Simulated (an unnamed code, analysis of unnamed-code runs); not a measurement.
**The substitutional impurity N_C in C (Fd-3m) at charge +1**

Aim: the structure, spin and electronic states of N_C in C (Fd-3m) with charge +1. The model is a cell of 128 host atoms with 1 C taken out and 1 N put in.

Method: plane-wave PAW DFT, LDA; relaxation and single points of a defect supercell at fixed charge in a uniform background, in the unnamed code.

**1. Starting point**

The cell holds 128 atoms: 127 C and 1 N. Its edges and angles: a = 9.989 Å, b = 9.989 Å, c = 9.989 Å, α = 60.0°, β = 60.0°, γ = 60.0°. It derives from C (space group Fd-3m). Nearest the centre at fractional (0.500, 0.500, 0.500): N85 at 0.00 Å, C86 at 1.53 Å, C78 at 1.53 Å, C84 at 1.53 Å, C54 at 1.53 Å, C117 at 2.50 Å, C93 at 2.50 Å, C87 at 2.50 Å. The cell carries charge +1.

The host's dielectric constants go in as inputs: 5.87 for the electrons alone, 5.87 with the ions, from a response run on this crystal (DFPT, PBEsol) at that run's own cell.

The cell's shortest repeat is 10.0 Å.

**2. Relaxing the atoms, LDA**

Each atom starts 0.05 Å or so off its site in a random direction: a symmetric start keeps its symmetry, and would miss off-centre moves and Jahn–Teller distortions. Forces are taken at the zone centre alone. The cell holds 1 electron fewer than the neutral one, with a uniform background that keeps it neutral on the whole.

Contents of qp1.relax_smeared/input.yaml:

```yaml
crystal:
  lattice:
    - [0.0, 1.76586469, 1.76586469]
    - [1.76586469, 0.0, 1.76586469]
    - [1.76586469, 1.76586469, 0.0]
  atoms:
    - { symbol: C, position: [0.0, 0.0, 0.0] }
    - { symbol: C, position: [0.25, 0.25, 0.25] }
  supercell: [4, 4, 4]
  defects: [{ substitution: { at: 84, symbol: "N" } }]
total_charge: 1
basis:
  ecutwfc: 420
  xc_grid: 2
hamiltonian:
  xc: lda
kpoints:
  mp_grid: { grid: [1, 1, 1] }
scf:
  occupations: { method: fermi_dirac, width: 0.01 }
  max_iter: 100
output:
  forces: true
  charged_corrections: { epsilon: 5.87, static_epsilon: 5.87 }
relax:
  f_tol: 0.01
  max_steps: 80
  random_displacement: { amplitude: 0.05, seed: 7 }
checkpoint:
  write: "../qp1.relax_smeared.run"
  compress: false
  write_wavefunctions: true
  write_every: 100000
```

Started as:

```sh
dft run input.yaml --threads 4 --pin off --max-ram 7536MiB --backend cpu --events-out ev --progress --plain --runs-dir out
```

Numbers of over 12 decimals in the logs are rounded to 6 here.

Log:

```text
[... repeated set-up lines and file paths are left out, and long positions are rounded to six places ...]
Engine: dft, aarch64-unknown-linux-gnu
Pseudopotentials: kind: paw
Pseudopotential: C, paw, valence charge 4, recommended cutoff 420 eV (normal), C.paw
Pseudopotential: N, paw, valence charge 5, recommended cutoff 420 eV (normal), N.paw
Functional definition: SPW92
  exchange = slater_x
  correlation = pw_c
Crystal: 128 atoms, lattice volume = 704.827 Å³
Basis set: ecut = 420 eV, 13803 PW (Γ), exchange–correlation on 144×144×144 points (8 copies of the dense FFT grid, shifted against one another)
Bands: 384, of which v1, the nominal top of the filled ones, is band 256 counted from 1 (255 counted from 0)
Symmetry: 1 space group operations
k-points: 1
Non-local potential: C, projectors of the file, l = 0: 2, l = 1: 2, l = 2: 1
Non-local potential: N, projectors of the file, l = 0: 2, l = 1: 2, l = 2: 1
PAW form: soft (Blöchl's): semilocal exchange-correlation on the pseudo side does not see the compensation charge
PAW frozen core: C, regenerated for the run's functional, and the local potential with it (the file was generated under x = pbe(κ = 0.804, μ = 0.219515), c = pbe(β = 0.066725))
PAW frozen core: N, regenerated for the run's functional, and the local potential with it (the file was generated under x = pbe(κ = 0.804, μ = 0.219515), c = pbe(β = 0.066725))
PAW one-centre angular grid: C, 110 points (default); XC on 64 Gauss nodes
PAW one-centre angular grid: N, 110 points (default); XC on 64 Gauss nodes
Initial density: superposition of atomic densities (neutral atoms scaled as one to the charged cell's electrons: chi_scale 0, normalization atom), corrected by the library's trained network
Initial wavefunctions: pseudopotential atomic-orbital guess
Functional: x = slater, c = lda
SCF iter   1: F=—  HF=-31230.590681 eV  |F-HF|=—  |Δ(HF+E_count)|=         —  Δρ=8.25e-3  dr2=2.56e-1  ethr=1.77e-3  ⟨swp⟩=5.0  Hψ=1562  notcnv=0  defer=73
preconditioner: auto → Resta (q_TF=auto, 2.587 Å⁻¹)  ε∞=4.4  [insulator: Δε(μ)=3.254 eV  Ē_g=17.180 eV  σ=0.010 eV  W_gap=1.00  n_scr=180 (ndim 8)  ℏωp=31.6 eV  f_vac=0.000  D(μ)=0.00/eV (n_scr^D=0)  ε∞_Penn≈4.4]
SCF iter   2: F=—  HF=-31230.518422 eV  |F-HF|=—  |Δ(HF+E_count)|=   7.23e-2  Δρ=4.29e-3  dr2=7.14e-2  ethr=5.00e-5  ⟨swp⟩=2.0  Hψ=704  notcnv=0  defer=122
SCF iter   3: F=—  HF=-31230.489812 eV  |F-HF|=—  |Δ(HF+E_count)|=   2.86e-2  Δρ=3.80e-4  dr2=1.05e-3  ethr=1.40e-5  ⟨swp⟩=2.0  Hψ=447  notcnv=0  defer=122
SCF iter   4: F=—  HF=-31230.489586 eV  |F-HF|=—  |Δ(HF+E_count)|=   2.26e-4  Δρ=5.92e-5  dr2=2.76e-5  ethr=2.05e-7  ⟨swp⟩=2.0  Hψ=490  notcnv=0  defer=122
iter 5 did not close the SCF: its close was put off for the readings that it lacked (scf_convergence_deferred on its scf_iter line)
SCF iter   5: F=-31230.489579 eV  HF=-31230.489579 eV  |F-HF|=6.95e-7  |Δ(HF+E_count)|=   6.73e-6  Δρ=1.17e-5  dr2=1.09e-6  ethr=5.40e-9  ⟨swp⟩=2.0  Hψ=518  notcnv=0  defer=122
SCF iter   6: F=-31230.489579 eV  HF=-31230.489579 eV  |F-HF|=1.76e-8  |Δ(HF+E_count)|=   2.90e-7  Δρ=1.89e-6  dr2=2.88e-8  ethr=2.14e-10  ⟨swp⟩=2.0  Hψ=900  notcnv=0
SCF 1 converged in 6 iterations: F = -31230.489579 eV  dr2 = 2.88e-8
  greatest PAW one-centre occupation: 0.767 electrons in one spin orbital (limit 2), on the N atom at site 84 (counted from 0), in its partial waves of l = 0
relax step   1: F+E_penalty+E_count = -31230.48957904 eV  Δ(F+E_penalty+E_count) = +0.000e0 eV  max|allowed force component| = 3.575e0 eV/Å  Δτ_max = 0.0000 Å  (6 SCF iters, dr2 threshold 2.50e-6 eV, accepted)
[... the SCF cycles and remarks between the steps are left out from here to the last step ...]
relax step   2: F+E_penalty+E_count = -31237.15849933 eV  Δ(F+E_penalty+E_count) = -6.669e0 eV  max|allowed force component| = 1.840e0 eV/Å  Δτ_max = 0.0625 Å  (6 SCF iters, dr2 threshold 1.00e-4 eV, accepted)
relax step   3: F+E_penalty+E_count = -31238.71044924 eV  Δ(F+E_penalty+E_count) = -1.552e0 eV  max|allowed force component| = 1.341e-1 eV/Å  Δτ_max = 0.0386 Å  (5 SCF iters, dr2 threshold 1.00e-4 eV, accepted)
relax step   4: F+E_penalty+E_count = -31238.71304466 eV  Δ(F+E_penalty+E_count) = -2.595e-3 eV  max|allowed force component| = 5.009e-3 eV/Å  Δτ_max = 0.0050 Å  (4 SCF iters, dr2 threshold 1.12e-6 eV, accepted)
iter 1 solved again at ethr=6.54e-11 eV; its pass at ethr=3.10e-3 eV (dr2=3.35e-7 eV) is discarded
SCF iter   1: F=—  HF=-31238.713045 eV  |F-HF|=—  |Δ(HF+E_count)|=         —  Δρ=7.97e-6  dr2=3.35e-7  ethr=6.54e-11  ⟨swp⟩=1.0  Hψ=1067  notcnv=0  defer=124
SCF iter   2: F=—  HF=-31238.713045 eV  |F-HF|=—  |Δ(HF+E_count)|=   4.04e-8  Δρ=4.80e-6  dr2=1.13e-7  ethr=6.54e-11  ⟨swp⟩=1.0  Hψ=260  notcnv=0  defer=124
SCF iter   3: F=-31238.713045 eV  HF=-31238.713045 eV  |F-HF|=5.74e-9  |Δ(HF+E_count)|=   2.08e-8  Δρ=9.26e-7  dr2=7.24e-9  ethr=1.95e-11  ⟨swp⟩=3.0  Hψ=900  notcnv=0
SCF 5 converged in 3 iterations: F = -31238.713045 eV  dr2 = 7.24e-9
relax step   5: F+E_penalty+E_count = -31238.71304473 eV  Δ(F+E_penalty+E_count) = -6.405e-8 eV  max|allowed force component| = 5.020e-3 eV/Å  Δτ_max = 0.0000 Å  (3 SCF iters, accepted)
NSCF: frozen V_eff on 1 k-points
the band table was solved once a step of the walk had ended and its energy, with any forces and stress, was formed, with the checks that follow a solve (1834 applications of the Hamiltonian). They found nothing against the state; [...]
SCF converged after 3 iterations
Free energy (F): -31238.713045 eV
Harris-Foulkes:  -31238.713045 eV  (|F-HF|=5.74e-9)
Internal energy: -31238.713045 eV  (E = F + TS)
E sigma→0 (E₀):  -31238.713045 eV
Fermi energy:    15.448586 eV
--- Per-component energies (eV) ---
  E_band       = 2311.237878
  E_kinetic    = 11982.510771
  E_local      = -7931.401270  (includes V_loc(G=0)·N_el)
  E_nonlocal   = 3577.467307
  E_hartree    = 1709.371721
  E_xc         = -6215.594133
  E_vxc        = -7739.971162  (∫ρ·V_xc dr)
  E_paw        = -11787.820190  (= ΣΔE_a)
  E_vpaw       = -996.111922  (= ΣTr[D̂ρ^β])
  E_aug_tail   = 0.001193  (compensation charges beyond the density's cutoff)
  E_ewald      = -22581.308216
  E_core_change = 8.059772  (= ΣΔE_core)
  E_smearing   = -0.000000  (= −TS)
  E_closure    = -0.000000  (closes the sum)
  E_deformation_potential = 22.195465  (in the stress; not in F)
  Σ components = -31238.713045   (vs F -31238.713045, Δ=0.00e0)
--- Forces (eV/Å), atoms counted from 1 ---
  atom   1  C     -0.00081346    -0.00014229    -0.00071113
  atom   2  C     -0.00009193     0.00066719     0.00100796
  [... 50 atoms left out ...]
  atom  53  C      0.00247567    -0.00181101    -0.00227752
  atom  54  C     -0.00179840    -0.00035250     0.00172621
  atom  55  C      0.00144675    -0.00160504     0.00007378
  [... 5 atoms left out ...]
  atom  61  C      0.00129272    -0.00230144    -0.00143636
  [... 16 atoms left out ...]
  atom  78  C      0.00287262    -0.00018053     0.00264530
  atom  79  C     -0.00149890     0.00177746    -0.00264247
  [... 4 atoms left out ...]
  atom  84  C      0.00019764    -0.00043498    -0.00048559
  atom  85  N     -0.00096445    -0.00163661    -0.00269623
  atom  86  C     -0.00134914     0.00007805    -0.00175709
  atom  87  C      0.00178775     0.00209224     0.00247180
  [... 41 atoms left out ...]
  max |Σ_I F_I| component: 5.99e-6 eV/Å
--- Charged-cell corrections in eV (Makov–Payne, q = +1.000 e, ε = 5.870) ---
  F (periodic)     = -31238.713045  (uncorrected; the corrections below are reported, never added to it)
  E_corr1          = +0.398073  (monopole, q²α_M/2εL)
  F Makov-Payne    = -31238.314972  (F + E_corr1; no measured alignment; for a localised charge, not one spread in a band: unchecked)
  no potential alignment in this run, which stands beside a crystal: run the host's input off dft write-host-input, and read the two finished runs by dft place-levels (neither reads a slab, a wire or a sheet, whose cell leaves a vacuum)
--- Band table (eV) ---
  k-point 0: bands = ["-8.7718", "-7.6538", "-6.4087", "-6.4087", [... 376 left out ...] "25.1316", "25.1317", "25.1318", "25.1514"]
--- Relaxed structure (5 steps of the walk, 5 accepted, 0 SCFs on fresh bases) ---
  F+E_penalty+E_count = -31238.71304473 eV   max|allowed force component| = 5.020e-3 eV/Å
  atoms:
    - { symbol: C, position: [-4.7977939879502824e-5, 0.000119, 5.306900453556909e-5] }
    - { symbol: C, position: [0.062431, 0.062600, 0.062538] }
    [... 50 atoms left out ...]
    - { symbol: C, position: [0.250665, 0.499641, 0.499572] }
    - { symbol: C, position: [0.311343, 0.562982, 0.562931] }
    - { symbol: C, position: [0.250662, 0.499629, 0.750303] }
    [... 5 atoms left out ...]
    - { symbol: C, position: [0.250666, 0.750358, 0.499581] }
    [... 16 atoms left out ...]
    - { symbol: C, position: [0.562816, 0.311506, 0.562920] }
    - { symbol: C, position: [0.499470, 0.250831, 0.750294] }
    [... 4 atoms left out ...]
    - { symbol: C, position: [0.562823, 0.562983, 0.311456] }
    - { symbol: N, position: [0.499956, 0.500120, 0.500056] }
    - { symbol: C, position: [0.562816, 0.562995, 0.562918] }
    - { symbol: C, position: [0.499465, 0.499640, 0.750294] }
    [... 41 atoms left out ...]
```

Elapsed: 26 s, on 4 threads of Arm Neoverse V2, shared host; peak memory 1.1 GiB.

Step by step:

| step | energy less that of the first step (eV) | largest force component (eV/Å) |
| --- | --- | --- |
| 1 | 0.0000 | 3.5745 |
| 2 | -6.6689 | 1.8402 |
| 3 | -8.2209 | 0.1341 |
| 4 | -8.2235 | 0.0050 |
| 5 | -8.2235 | 0.0050 |

The largest force component ends at 0.0050 eV/Å, within the tolerance of 0.01 eV/Å. The energy fell by 8.22 eV, counted from the randomly displaced start.

Neighbours of N85 at the end:

| atom | distance (Å) |
| --- | --- |
| C86 | 1.538 |
| C84 | 1.538 |
| C54 | 1.538 |
| C78 | 1.538 |
| C87 | 2.495 |
| C117 | 2.495 |
| C93 | 2.495 |
| C91 | 2.495 |
| C109 | 2.495 |
| C115 | 2.495 |
| C79 | 2.495 |
| C61 | 2.495 |
| C83 | 2.495 |
| C77 | 2.495 |
| C55 | 2.495 |
| C53 | 2.495 |

(Part 1 of 2 ends here.)

[Logs are printed without paths, hosts, clocks, repeated set-up lines and the standing remarks that a program may print on its own settings, such as how far it seeks lower states.]

[Hosts, paths, dates, database ids (printed as entryN), source tags and the programs' standing remarks are cut or masked in the printed files.]

[A defect's name tells the site on which it was built; relaxed atoms can leave that site.]

[For some hosts the program warned that the k-mesh of the response run may be too coarse for force constants and the static dielectric constant; such warnings are not shown here.]
